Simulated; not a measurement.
# ZnO (P6_3mc): Hf_Zn, q = +1, part 2 of 2

How does the lattice of ZnO (P6_3mc) respond to Hf_Zn at charge +1, and which states lie at the filling edge? The model is a cell of 72 host atoms with 1 Zn taken out and 1 Hf put in.

Plane-wave PAW DFT, r2SCAN; relaxation and single points of a defect supercell at fixed charge in a uniform background.

So far: The starting structure; Relaxing the atoms, r2SCAN.

**3. Single point**

Level of this step: plane-wave PAW DFT, r2SCAN; single point of a charged defect supercell on the structure relaxed with r2SCAN; PAW set soft_1.

The relaxed structure is kept and the sampling changed to a 2×2×2 shifted mesh. This run also reports how far each state near the gap is spread, and the spin density at the nuclei.

The sampling is now a 2×2×2 shifted mesh.

The input, qp1_M1.point/input.yaml:

```yaml
crystal:
  checkpoint: "../qp1_M1.relax.run"
  host: checkpoint
total_charge: 1
basis:
  ecutwfc: 500
  xc_grid: 2
hamiltonian:
  xc: r2scan
  pseudopotentials: { kind: paw, paw: { folder: soft_1 } }
kpoints:
  mp_grid: { grid: [2, 2, 2], shift: [0.5, 0.5, 0.5] }
magnetization:
  spin_polarized: true
  initial_magnetization: 1
  spin_locking: { lock_magnetization: hard }
scf:
  occupations: { method: fermi_dirac, width: 0.01 }
  max_iter: 60
output:
  forces: true
  eigenvalues: true
  charged_corrections:
    epsilon: [5.3, 5.3, 5.34]
    static_epsilon: [10.07, 10.07, 10.93]
    defect_position: [0.444444, 0.555556, 0.500209]
  eigenstates: { localisation: true }
  populations: true
  efg: {}
checkpoint:
  read: "../qp1_M1.relax.run"
  write: "../qp1_M1.point.run"
  compress: false
  write_wavefunctions: false
  write_every: 100000
```

Started as:

```sh
> dft run input.yaml --threads 4 --pin off --max-ram 15073MiB --backend cpu --events-out ev --progress --plain --runs-dir out
```

Numbers of over 12 decimals in the logs are rounded to 6 here.

The log of the run:

```text
[...]
crystal.checkpoint: the structure is that of <dir>, a `relax` run, at its step 5: its result, under r2scan at a charge of 1 e; 72 atoms read, 0 with a starting moment; crystal.structure_sha256 for this input is
Hf: output.efg is read without spin–orbit coupling, which moves field gradients at and beside such atoms by some per cent and up to a factor of two; PAW files take it under magnetization.noncollinear and magnetization.spin_orbit
[...]
Crystal: 72 atoms, lattice volume = 850.248 Å³
Basis set: ecut = 500 eV, 21561 PW (Γ), exchange–correlation on 144×144×160 points (8 copies of the dense FFT grid, shifted against one another)
Bands: 403, of which v1, the nominal top of the filled ones, is band 331 counted from 1 (330 counted from 0)
Symmetry: 1 space group operations
[...]
k-points: 4 of 8 (time reversal used)
[...]
Stability of the state it starts from, as read at its close in the collinear treatment: not read, because the mixer in use, unlike msr1, does not test its closes by its own steps (another_mixer); its run was given moments
Starting moments: Σ|m| = 1 μB on 72 of 72 sites; this step starts from the density that it was given
[...]
SCF iter   9: F=-152637.726598 eV  HF=-152637.726598 eV  |F-HF|=1.92e-9  |Δ(HF+E_count)|=   1.03e-8  Δρ=1.41e-6 (↑1.40e-6 ↓1.41e-6)  dr2=4.32e-8  dr2_τ=5.59e-10  dr2_m=5.97e-10  M=1.000 μB ∫|m|=1.025 μB  ethr=1.51e-11  ⟨swp⟩=3.2  Hψ=8730  notcnv=0
SCF 1 converged in 9 iterations: F = -152637.726598 eV  dr2 = 4.32e-8
[...]
this state was not tested for a lower state beside it, because the mixer in use, unlike msr1, does not test its closes by its own steps (another_mixer; see scf.mixing.algorithm and scf.lower_state_search)
SCF converged after 9 iterations
Magnetization: 1.0000 μB (331.0000 up, 330.0000 down)
Absolute magnetization: 1.0388 μB (∫|ρ↑−ρ↓|, with the PAW one-centre terms)
[...]
Per-site moments (μB) at R_I (Å): [(0.00178189, 0.806570), (0.0018267, 0.808806), (0.010859, 0.805405), [... 69 left out ...]
Free energy (F): -152637.726598 eV
[...]
Internal energy: -152637.726598 eV  (E = F + TS)
E sigma→0 (E₀):  -152637.726598 eV
Fermi energy:    9.536073 (↑ 10.185906, ↓ 8.245811) eV
[...]
--- Forces (eV/Å), atoms counted from 1 ---
  atom   1  Zn    -0.01023791     0.00387653     0.00871415
  atom   2  Zn     0.01083558    -0.01051046     0.00492536
  [... 8 atoms left out ...]
  atom  11  O      0.02176647    -0.02023690     0.02324016
  [... 1 atom left out ...]
  atom  13  Zn    -0.00878934     0.00362264     0.00355317
  atom  14  Zn    -0.00310565     0.00048595     0.00787983
  [... 20 atoms left out ...]
  atom  35  O     -0.03859207     0.00974164    -0.00300242
  atom  36  O      0.00789607    -0.00021821     0.02574379
  [... 1 atom left out ...]
  atom  38  Hf     0.01149439     0.02676849    -0.02112084
  [... 1 atom left out ...]
  atom  40  O      0.00045267     0.00029523    -0.03746583
  [... 2 atoms left out ...]
  atom  43  O      0.01823465    -0.01868045     0.02135249
  [... 1 atom left out ...]
  atom  45  Zn    -0.00679582     0.00482549     0.00173260
  atom  46  Zn     0.00184477     0.01029181     0.00737581
  [... 26 atoms left out ...]
  max |Σ_I F_I| component: 1.05e-2 eV/Å
--- PAW observables at the nuclei: V_zz in 10²¹ V/m², potentials from the cell's mean, atoms counted from 1 ---
  [... 20 lines on atoms farther from the defect left out ...]
  atom  11  O  V_zz =    -2.357349   η = 0.3689   by run symmetry: allowed
            electrostatic potential = -623.585218 V   contact ρ = 2156.203150 e/Å³   contact ρ_s (e/Å³): all electrons +0.412514, valence +0.401610
  [... 2 lines on atoms farther from the defect left out ...]
  atom  13  Zn V_zz =    +5.552189   η = 0.1470   by run symmetry: allowed
[...]
atom  14  Zn V_zz =    +5.094869   η = 0.1899   by run symmetry: allowed
[...]
atom  35  O  V_zz =    -2.321945   η = 0.3781   by run symmetry: allowed
[...]
atom  36  O  V_zz =    -0.064185   η = 0.8607   by run symmetry: allowed
[...]
atom  38  Hf V_zz =    +6.138584   η = 0.1391   by run symmetry: allowed
[...]
atom  40  O  V_zz =    -2.082255   η = 0.0241   by run symmetry: allowed
[...]
atom  43  O  V_zz =    -2.327768   η = 0.3813   by run symmetry: allowed
[...]
atom  45  Zn V_zz =    +5.555513   η = 0.1458   by run symmetry: allowed
[...]
atom  46  Zn V_zz =    +5.059247   η = 0.1823   by run symmetry: allowed
[...]
F Makov-Payne    = n/a  (the rows are of the electrons' constant alone; dft place-levels tells what screens the charge)
[...]
--- Band table (eV; the first three rows and the last of 8) ---
[...]
[... further k-points left out ...]
--- Löwdin populations: 72 sites ---
  site symbol       q [e]    m [muB]
     0     Zn     10.5235     0.0149
     1     Zn     10.5280     0.0143
  [... 8 atoms left out ...]
    10      O      7.0196     0.0072
  [... 1 atom left out ...]
    12     Zn     10.5291     0.0184
    13     Zn     10.5273     0.0180
  [... 20 atoms left out ...]
    34      O      7.0204     0.0074
    35      O      7.2956     0.0111
  [... 1 atom left out ...]
    37     Hf     24.6953     0.0324
  [... 1 atom left out ...]
    39      O      7.0163     0.0080
  [... 2 atoms left out ...]
    42      O      7.0194     0.0072
  [... 1 atom left out ...]
    44     Zn     10.5293     0.0185
    45     Zn     10.5273     0.0180
  [... 26 atoms left out ...]
  spilling = 0.008729 (of n_electrons = 661.000000)
```

It took 6.1 min on 4 threads of Arm Neoverse V2, shared host; peak memory 8.4 GiB.

The column dr2 measures how far the density is from self-consistency, as an energy; F and HF (Harris–Foulkes) agree once it is small.

Under r2SCAN at a 2×2×2 shifted mesh the largest force component on this structure is 0.04 eV/Å.

From eigenstates.tsv, first k-point; energies on the run's zero. The participation number counts the atoms that a state is spread over, of 72; bands count from 0.

```tsv
spin	band	energy (eV)	occupation	participation	largest share on	share
down	324	6.784	1.00	47.5	O4	0.05
down	325	6.854	1.00	47.2	O23	0.04
down	326	6.873	1.00	48.7	O31	0.04
down	327	6.885	1.00	48.8	O31	0.04
down	328	7.010	1.00	51.9	O20	0.03
down	329	7.106	1.00	44.5	O55	0.05
down	330	9.852	0.00	70.9	O3	0.02
down	331	10.713	0.00	57.9	Zn70	0.03
down	332	10.742	0.00	58.7	O19	0.03
down	333	11.009	0.00	70.0	O64	0.02
down	334	11.614	0.00	56.3	Hf38	0.03
up	325	6.836	1.00	47.1	O23	0.04
up	326	6.856	1.00	48.5	O31	0.04
up	327	6.867	1.00	48.9	O31	0.04
up	328	6.992	1.00	52.0	O20	0.03
up	329	7.089	1.00	44.6	O55	0.05
up	330	9.810	1.00	70.9	O3	0.02
up	331	10.671	0.00	57.9	Zn70	0.03
up	332	10.701	0.00	58.7	O19	0.03
up	333	10.969	0.00	69.9	O64	0.02
up	334	11.574	0.00	56.3	O8	0.03
up	335	11.629	0.00	58.8	O31	0.02
```

Löwdin populations of the atoms near the centre, and their excess over far atoms of the same element, which can also hold differences between inequivalent host sites (the log counts sites from 0):

```tsv
atom	distance from the centre (Å)	electrons	excess
Hf38	0.04	24.695	-
O40	1.93	7.016	-0.297
O43	1.97	7.019	-0.294
O11	1.97	7.020	-0.293
O35	1.98	7.020	-0.293
O36	3.10	7.296	-0.017
Zn46	3.31	10.527	-0.001
Zn13	3.31	10.529	0.000
```

The atoms' spheres hold 0.42 of the 1 μB, none over 0.02 μB.

Isotropic hyperfine couplings from the contact spin densities (Fermi contact term with core polarisation, no dipolar part), the largest:

```tsv
atom	isotope	distance from the centre (Å)	contact spin density (e/Å³)	A (MHz)
Hf38	177Hf	0.04	2.46	66.1
O19	17O	3.77	0.513	-46.1
O3	17O	3.77	0.506	-45.5
O67	17O	3.78	0.505	-45.4
O36	17O	3.10	0.504	-45.2
O48	17O	3.78	0.495	-44.5
O16	17O	3.78	0.495	-44.5
O72	17O	3.78	0.492	-44.2
O8	17O	3.78	0.492	-44.2
O64	17O	3.78	0.490	-44.0
```

**4. Outcome**

```
charge                                                                 : +1
total moment                                                           : 1.00 μB, locked in the input
energy gained in the first finished relaxation of this state as set up : 2.29 eV, from the randomly displaced start
largest displacement from the ideal sites                              : 0.13 Å
neighbours of Hf38                                                     : O 1.97, O 1.97, O 1.97, O 1.97, O 3.06, Zn 3.29, Zn 3.29, Zn 3.29, Zn 3.32, Zn 3.32, Zn 3.32, Zn 3.32, Zn 3.32, Zn 3.32 Å
move of Hf38 off its site                                              : 0.04 Å
states at the filling edge                                             : highest filled above lowest empty
```

**Reading.** At charge +1 the cell relaxes by 2.29 eV from its start (a figure that depends in part on that start) in its first finished relaxation; after the last one (r2SCAN) atoms stand up to 0.13 Å from the ideal sites. The energy fell by 2.287 eV from the randomly displaced start; against the sites as typed, O36 ends farthest off, by 0.13 Å, once the mean shift is taken out. Under r2SCAN at a 2×2×2 shifted mesh, the highest filled level lies above the lowest empty one, over k-points or spin channels, under a smearing of 0.01 eV. Under r2SCAN the spin or a carrier reads as spread out; as far as it is, those hyperfine couplings shrink as the cell grows and aren't those of a centre alone. Limits: r2SCAN makes the gap too small and tends to spread out bound carriers; spin–orbit coupling, which can matter with heavy atoms, is left out.

[Logs are printed without paths, hosts, clocks, repeated set-up lines and the standing remarks that a program may print on its own settings, such as how far it seeks lower states.]

[Hosts, paths, dates, database ids (printed as entryN), source tags and the programs' standing remarks are cut or masked in the printed files.]

[A defect's name tells the site on which it was built; relaxed atoms can leave that site.]

[For some hosts the program warned that the k-mesh of the response run may be too coarse for force constants and the static dielectric constant; such warnings are not shown here.]
